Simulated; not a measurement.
# Angle-resolved view of bilayer GeS

How far below the vacuum do the levels of bilayer GeS lie, and where along the normal do they sit?

Program: an electronic-structure code. Level of theory: DFT, PBEsol, plane-wave PAW, default files, scalar-relativistic, in the first sound run; inputs show where later runs differ. Results are calculated unless marked as measured.

**1. Starting point**

It takes space group Pnma (No. 62, orthorhombic). The conventional cell has a = 10.481 Å, b = 3.646 Å, c = 4.299 Å, α = 90.00°, β = 90.00°, γ = 90.00°. Ge has 3 S at 2.44 to 2.45 Å nearest. S has 3 Ge at 2.44 to 2.45 Å nearest. Farther neighbours and most contacts between anions are not listed.

**2. The crystal that the slab is cut from**

The crystal itself, as given and without relaxation, is the reference for what the surface changes.

input.yaml reads:

```yaml
crystal:
  lattice:
    - [10.481, 0.0, 0.0]
    - [0.0, 3.646, 0.0]
    - [0.0, 0.0, 4.299]
  atoms:
    - { symbol: Ge, position: [0.8779, 0.75, 0.8723] }
    - { symbol: Ge, position: [0.6221, 0.25, 0.3723] }
    - { symbol: Ge, position: [0.3779, 0.75, 0.6277] }
    - { symbol: Ge, position: [0.1221, 0.25, 0.1277] }
    - { symbol: S, position: [0.1505, 0.75, 0.4977] }
    - { symbol: S, position: [0.3495, 0.25, 0.9977] }
    - { symbol: S, position: [0.6505, 0.75, 0.0023] }
    - { symbol: S, position: [0.8495, 0.25, 0.5023] }
kpoints:
  mp_grid: { grid: [4, 8, 6] }
scf:
  occupations: { method: fermi_dirac, width: 0.02 }
  n_extra_bands: 12
hamiltonian:
  xc: pbesol
  pseudopotentials: { kind: paw }
output:
  forces: true
  stress: true
  efg: { contact_densities: true }
  dos:
    projected: true
    de: 0.05
    e_range: [-30, 12]
    nscf_kmesh: { grid: [4, 12, 10] }
```

Command:

```console
$ dft run input.yaml --threads 4 --pin off --max-ram 10240MiB --backend cpu --events-out ev --progress --plain --runs-dir out
```

Numbers of over 12 decimals in the logs are rounded to 6 here.

Output:

```text
scf.n_extra_bands = 12 over 40 filled bands (N_el = 80.0): the run solves 52 bands
Engine: dft, aarch64-unknown-linux-gnu
Pseudopotentials: kind: paw
Pseudopotential: Ge, paw, valence charge 14, recommended cutoff 420 eV (normal), Ge.paw
Pseudopotential: S, paw, valence charge 6, recommended cutoff 420 eV (normal), S.paw
Functional definition: PBEsol
  exchange = pbesol_x
  correlation = pbesol_c
Crystal: 8 atoms, lattice volume = 164.281 Å³
Basis set: ecut = 420 eV, 3225 PW (Γ), exchange–correlation on 144×50×60 points (8 copies of the dense FFT grid, shifted against one another)
Bands: 52, of which v1, the nominal top of the filled ones, is band 40 counted from 1 (39 counted from 0)
Symmetry: 8 space group operations
Space group: Pnma (ITA 62), of the structure as read, at distance tolerance 5.5e-5 Å
k-points: 60 of 192
Non-local potential: Ge, projectors of the file, l = 0: 2, l = 1: 2, l = 2: 3, l = 3: 1
Non-local potential: S, projectors of the file, l = 0: 2, l = 1: 2, l = 2: 2
PAW form: soft (Blöchl's): semilocal exchange-correlation on the pseudo side does not see the compensation charge
PAW frozen core: Ge, regenerated for the run's functional, and the local potential with it (the file was generated under x = pbe(κ = 0.804, μ = 0.219515), c = pbe(β = 0.066725))
PAW frozen core: S, regenerated for the run's functional, and the local potential with it (the file was generated under x = pbe(κ = 0.804, μ = 0.219515), c = pbe(β = 0.066725))
PAW one-centre angular grid: Ge, 590 points (default); XC on 64 Gauss nodes
PAW one-centre angular grid: S, 110 points (default); XC on 64 Gauss nodes
Initial density: superposition of atomic densities (neutral atoms: chi_scale 0, normalization atom), corrected by the library's trained network
Initial wavefunctions: pseudopotential atomic-orbital guess
Functional: x = pbesol(κ = 0.804, μ = 0.123457), c = pbesol(β = 0.046)
SCF iter   1: F=—  HF=-20556.008655 eV  |F-HF|=—  |Δ(HF+E_count)|=         —  Δρ=5.47e-3  dr2=9.30e-2  ethr=1.77e-3  ⟨swp⟩=6.2  Hψ=11987  notcnv=0  defer=3
preconditioner: auto → Resta (q_TF=auto, 2.420 Å⁻¹)  ε∞=2.9  [insulator: Δε(μ)=0.977 eV  Ē_g=18.875 eV  σ=0.020 eV  W_gap=1.00  n_scr=44 (ndim 8)  ℏωp=25.9 eV  f_vac=0.000  D(μ)=0.00/eV (n_scr^D=0)  ε∞_Penn≈2.9]
SCF iter   2: F=—  HF=-20555.987745 eV  |F-HF|=—  |Δ(HF+E_count)|=   2.09e-2  Δρ=2.82e-3  dr2=2.43e-2  ethr=1.16e-4  ⟨swp⟩=2.0  Hψ=3985  notcnv=0  defer=329
SCF iter   3: F=—  HF=-20555.981792 eV  |F-HF|=—  |Δ(HF+E_count)|=   5.95e-3  Δρ=3.76e-4  dr2=2.69e-4  ethr=3.03e-5  ⟨swp⟩=2.0  Hψ=4143  notcnv=0  defer=329
SCF iter   4: F=—  HF=-20555.981793 eV  |F-HF|=—  |Δ(HF+E_count)|=   5.44e-7  Δρ=7.76e-5  dr2=8.21e-6  ethr=3.37e-7  ⟨swp⟩=2.0  Hψ=3951  notcnv=0  defer=329
SCF iter   5: F=—  HF=-20555.981949 eV  |F-HF|=—  |Δ(HF+E_count)|=   1.56e-4  Δρ=3.35e-5  dr2=1.39e-6  ethr=1.03e-8  ⟨swp⟩=2.0  Hψ=5191  notcnv=0  defer=329
SCF iter   6: F=-20555.981948 eV  HF=-20555.981948 eV  |F-HF|=6.42e-8  |Δ(HF+E_count)|=   1.19e-6  Δρ=8.13e-6  dr2=7.51e-8  ethr=1.25e-10  ⟨swp⟩=7.6  Hψ=14934  notcnv=0
SCF 1 converged in 6 iterations: F = -20555.981948 eV  dr2 = 7.51e-8
  greatest PAW one-centre occupation: 0.998 electrons in one spin orbital (limit 2), on the Ge atom at site 2 (counted from 0), in its partial waves of l = 2
NSCF: frozen V_eff on 126 k-points
SCF converged after 6 iterations
Free energy (F): -20555.981948 eV
Harris-Foulkes:  -20555.981948 eV  (|F-HF|=6.42e-8)
Internal energy: -20555.981948 eV  (E = F + TS)
E sigma→0 (E₀):  -20555.981948 eV
Fermi energy:    7.994631 eV
--- Per-component energies (eV) ---
  E_band       = -607.698602
  E_kinetic    = 863.467066
  E_local      = -10264.381380  (includes V_loc(G=0)·N_el)
  E_nonlocal   = 1779.462386
  E_hartree    = 4428.882924
  E_xc         = -682.667758
  E_vxc        = -605.451921  (∫ρ·V_xc dr)
  E_paw        = -10234.589513  (= ΣΔE_a)
  E_vpaw       = -1238.583242  (= ΣTr[D̂ρ^β])
  E_aug_tail   = 0.001323  (compensation charges beyond the density's cutoff)
  E_ewald      = -6450.076537
  E_core_change = 3.919542  (= ΣΔE_core)
  E_smearing   = -0.000000  (= −TS)
  E_closure    = 0.000000  (closes the sum)
  Σ components = -20555.981948   (vs F -20555.981948, Δ=0.00e0)
--- Forces (eV/Å), atoms counted from 1 ---
  atom   1  Ge     0.04115973     0.00000000     0.06937946
  atom   2  Ge    -0.04115973     0.00000000     0.06937946
  atom   3  Ge     0.04115973    -0.00000000    -0.06937946
  atom   4  Ge    -0.04115973    -0.00000000    -0.06937946
  atom   5  S     -0.01736746     0.00000000     0.07549516
  atom   6  S      0.01736746     0.00000000     0.07549516
  atom   7  S     -0.01736746    -0.00000000    -0.07549516
  atom   8  S      0.01736746    -0.00000000    -0.07549516
  max |Σ_I F_I| component: 3.47e-18 eV/Å
--- Stress (GPa, compression-positive) ---
       -1.157947       0.000000       0.000000
        0.000000      -0.843737      -0.000000
        0.000000      -0.000000      -0.942183
  P = ⅓ Tr σ = -0.9813 GPa (-9.813 kbar)
--- PAW observables at the nuclei: V_zz in 10²¹ V/m², potentials from the cell's mean, atoms counted from 1 ---
  atom   1  Ge V_zz =    -7.401988   η = 0.3451   by run symmetry: allowed
            electrostatic potential = -4320.467622 V   contact ρ = 209892.994809 e/Å³
  atom   2  Ge V_zz =    -7.401988   η = 0.3451   by run symmetry: allowed
            electrostatic potential = -4320.467622 V   contact ρ = 209892.994809 e/Å³
  atom   3  Ge V_zz =    -7.401988   η = 0.3451   by run symmetry: allowed
            electrostatic potential = -4320.467622 V   contact ρ = 209892.994809 e/Å³
  atom   4  Ge V_zz =    -7.401988   η = 0.3451   by run symmetry: allowed
            electrostatic potential = -4320.467622 V   contact ρ = 209892.994809 e/Å³
  atom   5  S  V_zz =    -5.366386   η = 0.0227   by run symmetry: allowed
            electrostatic potential = -1633.398959 V   contact ρ = 19703.754264 e/Å³
  atom   6  S  V_zz =    -5.366386   η = 0.0227   by run symmetry: allowed
            electrostatic potential = -1633.398959 V   contact ρ = 19703.754264 e/Å³
  atom   7  S  V_zz =    -5.366386   η = 0.0227   by run symmetry: allowed
            electrostatic potential = -1633.398959 V   contact ρ = 19703.754264 e/Å³
  atom   8  S  V_zz =    -5.366386   η = 0.0227   by run symmetry: allowed
            electrostatic potential = -1633.398959 V   contact ρ = 19703.754264 e/Å³
--- Band table (eV; the first three rows and the last of 60) ---
  k-point 0: bands = [... 36 lower, 5.8061, 6.6061, 6.6162, 7.4639, 8.5175, 9.9448, 10.1402, 10.4443, ... 8 higher]
  k-point 1: bands = [... 36 lower, 5.8779, 6.1415, 7.0473, 7.3556, 8.6524, 9.7742, 10.1739, 10.2675, ... 8 higher]
  k-point 2: bands = [... 36 lower, 5.8521, 7.0036, 7.0537, 7.4317, 8.9619, 9.2965, 9.5175, 9.9803, ... 8 higher]
  k-point 59: bands = [... 36 lower, 6.0226, 6.0226, 6.0226, 6.0226, 10.2274, 10.2274, 10.2274, 10.2274, ... 8 higher]
```

Elapsed: 20 s, on 4 threads of Arm Neoverse V1, shared host; peak memory 0.82 GiB.

In the SCF lines HF is the Harris–Foulkes energy and dr2 the Hartree energy of the density residual, in eV; the loop may stop once dr2 is under the threshold and the program's other checks hold. Hψ counts applications of the Hamiltonian.

This step gave:

```yaml
free_energy: -20555.9819 eV
fermi_energy: 7.995 eV
symmetry_operations: 8
pressure: -0.9813 GPa
gap_on_the_k_mesh: 1.054 eV
zero_of_energy: valence-band maximum
share_of_occupied_states_in_no_projected_shell: 0.0036 of the occupied states in the window
```

Recipe: projected DOS times atomic cross section and asymmetry factor (linear light, 30° from the polarisation), occupied states only, Fermi edge at 20 K, a Lorentzian width of 0.1 eV growing by 0.05 eV per eV of binding energy, and a resolution of 0.45 eV. Curves are cut 10 eV under the photon energy, above any shell that the free atom's threshold puts out of reach, or at the lower edge of the window: 11.2 eV at 21.2 eV, 25.9 eV at 150 eV, 25.9 eV at 1486.7 eV and 25.9 eV at 5950 eV. Matrix elements of the solid and inelastic losses aren't modelled, nor non-dipole terms, which matter above 3 keV.

Share of each shell in the spectrum's area (%), by photon energy:

```csv
shell,21.2 eV,150 eV,1486.7 eV,5950 eV
Ge 4s,0.0,1.2,7.3,36.0
Ge 4p,20.8,0.4,3.5,6.2
Ge 3d,0.0,89.2,75.2,27.8
S 3s,0.0,2.7,9.3,27.0
S 3p,79.2,6.5,4.7,3.0
```

**3. Relaxing the atoms**

System of this step: GeS. The cell holds 8 atoms: 4 Ge and 4 S. Its edges and angles: a = 3.646 Å, b = 4.299 Å, c = 22.922 Å, α = 90.0°, β = 90.0°, γ = 90.0°. It derives from GeS. How the cell was made: sheets cut from a layered crystal; 2 sheets. Regions: L1, 2 atoms (1 S and 1 Ge); L2, 2 atoms (1 Ge and 1 S); L3, 2 atoms (1 S and 1 Ge); rest, 2 atoms (1 S and 1 Ge). Vacuum lies along c.

Levels and vacuum steps follow bond lengths, so the atoms are relaxed first. A dispersion term is on, which sets the spacing of the sheets.

input.yaml reads:

```yaml
crystal:
  lattice:
    - [3.646, 0.0, 0.0]
    - [0.0, 4.299, 0.0]
    - [0.0, 0.0, 22.9215398]
  atoms:
    - { symbol: Ge, position: [0.75, 0.8723, 0.672796851] }
    - { symbol: S, position: [0.25, 0.5023, 0.659810795] }
    - { symbol: S, position: [0.75, 0.0023, 0.568816952] }
    - { symbol: Ge, position: [0.25, 0.3723, 0.555830896] }
    - { symbol: Ge, position: [0.75, 0.6277, 0.444169104] }
    - { symbol: S, position: [0.25, 0.9977, 0.431183048] }
    - { symbol: S, position: [0.75, 0.4977, 0.340189205] }
    - { symbol: Ge, position: [0.25, 0.1277, 0.327203149] }
kpoints:
  mp_grid: { grid: [6, 6, 1] }
scf:
  occupations: { method: fermi_dirac, width: 0.02 }
  n_extra_bands: 8
hamiltonian:
  xc: pbesol
  pseudopotentials: { kind: paw }
  dispersion: d3bj
output:
  forces: true
  write_potential: true
  volumetric_format: []
relax:
  f_tol: 0.03
  max_steps: 45
```

Output:

```text
[...]
Crystal: 8 atoms, lattice volume = 359.276 Å³
Basis set: ecut = 420 eV, 7031 PW (Γ), exchange–correlation on 50×60×320 points (8 copies of the dense FFT grid, shifted against one another)
Bands: 48, of which v1, the nominal top of the filled ones, is band 40 counted from 1 (39 counted from 0)
Symmetry: 4 space group operations
[...]
k-points: 16 of 36
[...]
SCF iter   1: F=—  HF=-20557.399238 eV  |F-HF|=—  |Δ(HF+E_count)|=         —  Δρ=3.46e-3  dr2=8.63e-2  ethr=1.77e-3  ⟨swp⟩=7.5  Hψ=3126  notcnv=0
[...]
SCF iter   6: F=-20557.379345 eV  HF=-20557.379344 eV  |F-HF|=1.32e-6  |Δ(HF+E_count)|=   1.37e-5  Δρ=3.12e-5  dr2=3.81e-6  ethr=2.81e-8  ⟨swp⟩=9.8  Hψ=6304  notcnv=0
SCF 1 converged in 6 iterations: F = -20557.379345 eV  dr2 = 3.81e-6
[...]
relax step   1: F+E_penalty+E_count = -20557.37934502 eV  Δ(F+E_penalty+E_count) = +0.000e0 eV  max|allowed force component| = 3.120e-1 eV/Å  Δτ_max = 0.0000 Å  (6 SCF iters, dr2 threshold 2.25e-5 eV, accepted)
[...]
iter 1 solved again at ethr=1.56e-4 eV; its pass at ethr=3.10e-3 eV (dr2=1.25e-1 eV) is discarded
[...]
SCF iter   6: F=-20557.405669 eV  HF=-20557.405669 eV  |F-HF|=5.52e-7  |Δ(HF+E_count)|=   9.60e-6  Δρ=2.90e-5  dr2=3.19e-6  ethr=7.60e-9  ⟨swp⟩=11.2  Hψ=7301  notcnv=0
SCF 2 converged in 6 iterations: F = -20557.405669 eV  dr2 = 3.19e-6
[...]
relax step   2: F+E_penalty+E_count = -20557.40566943 eV  Δ(F+E_penalty+E_count) = -2.632e-2 eV  max|allowed force component| = 1.938e-1 eV/Å  Δτ_max = 0.1945 Å  (6 SCF iters, dr2 threshold 6.08e-6 eV, accepted)
SCF iter   1: F=—  HF=-20557.414261 eV  |F-HF|=—  |Δ(HF+E_count)|=         —  Δρ=1.86e-3  dr2=1.03e-2  ethr=9.77e-5  ⟨swp⟩=5.5  Hψ=2016  notcnv=0  defer=36
[...]
SCF iter   6: F=-20557.412583 eV  HF=-20557.412583 eV  |F-HF|=6.08e-9  |Δ(HF+E_count)|=   3.89e-7  Δρ=6.94e-6  dr2=1.83e-7  ethr=2.93e-9  ⟨swp⟩=10.1  Hψ=5787  notcnv=0
SCF 3 converged in 6 iterations: F = -20557.412583 eV  dr2 = 1.83e-7
relax step   3: F+E_penalty+E_count = -20557.41258336 eV  Δ(F+E_penalty+E_count) = -6.914e-3 eV  max|allowed force component| = 5.288e-2 eV/Å  Δτ_max = 0.0498 Å  (6 SCF iters, dr2 threshold 2.35e-6 eV, accepted)
[...]
relax step   4: F+E_penalty+E_count = -20557.41400095 eV  Δ(F+E_penalty+E_count) = -1.418e-3 eV  max|allowed force component| = 3.452e-2 eV/Å  Δτ_max = 0.0169 Å  (6 SCF iters, accepted)
[...]
relax step   5: F+E_penalty+E_count = -20557.41399255 eV  Δ(F+E_penalty+E_count) = +8.405e-6 eV  max|allowed force component| = 4.415e-2 eV/Å  Δτ_max = 0.0169 Å  (6 SCF iters, rejected (line search))
SCF iter   1: F=—  HF=-20557.414720 eV  |F-HF|=—  |Δ(HF+E_count)|=         —  Δρ=4.99e-4  dr2=5.59e-4  ethr=8.46e-6  ⟨swp⟩=4.1  Hψ=2142  notcnv=0  defer=36
[...]
SCF iter   6: F=-20557.414567 eV  HF=-20557.414567 eV  |F-HF|=8.57e-9  |Δ(HF+E_count)|=   1.55e-8  Δρ=2.16e-6  dr2=1.06e-8  ethr=1.25e-10  ⟨swp⟩=9.0  Hψ=5044  notcnv=0
SCF 6 converged in 6 iterations: F = -20557.414567 eV  dr2 = 1.06e-8
relax step   6: F+E_penalty+E_count = -20557.41456696 eV  Δ(F+E_penalty+E_count) = -5.660e-4 eV  max|allowed force component| = 1.288e-2 eV/Å  Δτ_max = 0.0083 Å  (6 SCF iters, accepted)
NSCF: frozen V_eff on 16 k-points
the band table was solved once a step of the walk had ended and its energy, with any forces and stress, was formed, with the checks that follow a solve (3643 applications of the Hamiltonian). They found nothing against the state; the energy, forces and stress were not computed again (output.eigenvalues in the input reference)
SCF converged after 6 iterations
Free energy (F): -20557.414567 eV
[...]
Internal energy: -20557.414567 eV  (E = F + TS)
E sigma→0 (E₀):  -20557.414567 eV
Fermi energy:    1.364272 eV
[...]
--- Forces (eV/Å), atoms counted from 1 ---
  atom   1  Ge     0.00000000     0.00259394     0.00452783
  atom   2  S      0.00000000    -0.00777066    -0.00405250
  atom   3  S      0.00000000    -0.00502240    -0.00855739
  atom   4  Ge     0.00000000     0.01287633     0.01267593
  atom   5  Ge     0.00000000    -0.01287633    -0.01267593
  atom   6  S      0.00000000     0.00502240     0.00855739
  atom   7  S      0.00000000     0.00777066     0.00405250
  atom   8  Ge     0.00000000    -0.00259394    -0.00452783
  max |Σ_I F_I| component: 2.60e-18 eV/Å
--- Band table (eV; the first three rows and the last of 16) ---
  k-point 0: bands = [... 36 lower, -0.8971, -0.8491, 0.1293, 0.6805, 2.2466, 3.1855, 3.3653, 3.5579, ... 4 higher]
  k-point 1: bands = [... 36 lower, -0.7510, -0.4214, -0.0390, 0.4763, 2.3931, 3.3297, 3.4707, 3.5643, ... 4 higher]
  k-point 2: bands = [... 36 lower, -0.7542, 0.0265, 0.4179, 0.6318, 2.4312, 2.7608, 2.9906, 3.3645, ... 4 higher]
  k-point 15: bands = [... 36 lower, -1.0226, -1.0226, -0.5227, -0.5227, 3.9860, 3.9860, 4.0415, 4.0415, ... 4 higher]
--- Relaxed structure (6 steps of the walk, 5 accepted, 0 SCFs on fresh bases) ---
  F+E_penalty+E_count = -20557.41456696 eV   max|allowed force component| = 1.288e-2 eV/Å
  atoms:
    - { symbol: Ge, position: [0.75, 0.881986, 0.665418] }
    - { symbol: S, position: [0.250000, 0.505774, 0.654891] }
    - { symbol: S, position: [0.75, 0.00291226, 0.563482] }
    - { symbol: Ge, position: [0.250000, 0.376905, 0.551752] }
    - { symbol: Ge, position: [0.75, 0.623095, 0.448248] }
    - { symbol: S, position: [0.250000, 0.997088, 0.436518] }
    - { symbol: S, position: [0.75, 0.494226, 0.345109] }
    - { symbol: Ge, position: [0.250000, 0.118014, 0.334582] }
```

Wall time 18 s (4 threads); peak memory 0.85 GiB; 71 s of CPU time.

Relaxation path:

```csv
step,energy less that of the first step (eV),largest force component (eV/Å)
1,0.0000,0.3120
2,-0.0263,0.1938
3,-0.0332,0.0529
4,-0.0347,0.0345
5,-0.0346,0.0442
6,-0.0352,0.0129
```

Relaxation step 5 was tried and not accepted.

The run keeps the 4 symmetry operations that it works with, so distortions that break them were not tested.

The atoms that moved most (Å):

```csv
atom,dx,dy,dz,length
Ge8,0.000,-0.042,0.169,0.174
Ge1,0.000,0.042,-0.169,0.174
S3,0.000,0.003,-0.122,0.122
S6,0.000,-0.003,0.122,0.122
S2,0.000,0.015,-0.113,0.114
S7,0.000,-0.015,0.113,0.114
Ge5,0.000,-0.020,0.093,0.096
Ge4,0.000,0.020,-0.093,0.096
```

A gap read on the k-mesh alone can miss the band edges.

Numbers from this step:

- free energy: -20557.4146 eV
- Fermi energy: 1.364 eV
- symmetry operations: 4
- gap on the k-mesh: 1.374 eV
- ionisation potential, upper face: 4.968 eV
- upper vacuum level less the lowest empty level (Kohn–Sham affinity): 3.594 eV
- ionisation potential, lower face: 4.968 eV

The relaxation ends 4.4 meV an atom lower, with a largest force component of 0.013 eV/Å.

(Continued in part 2 of 3.)

[Logs are printed without paths, hosts, clocks, repeated set-up lines and the standing remarks that a program may print on its own settings, such as how far it seeks lower states.]

[Hosts, paths, dates, database ids (printed as entryN), source tags and the programs' standing remarks are cut or masked in the printed files.]

[Maps of the electrostatic potential energy from the program leave out the sawtooth potential of an applied field or a dipole correction, so their vacuum need not be flat; work functions include it.]
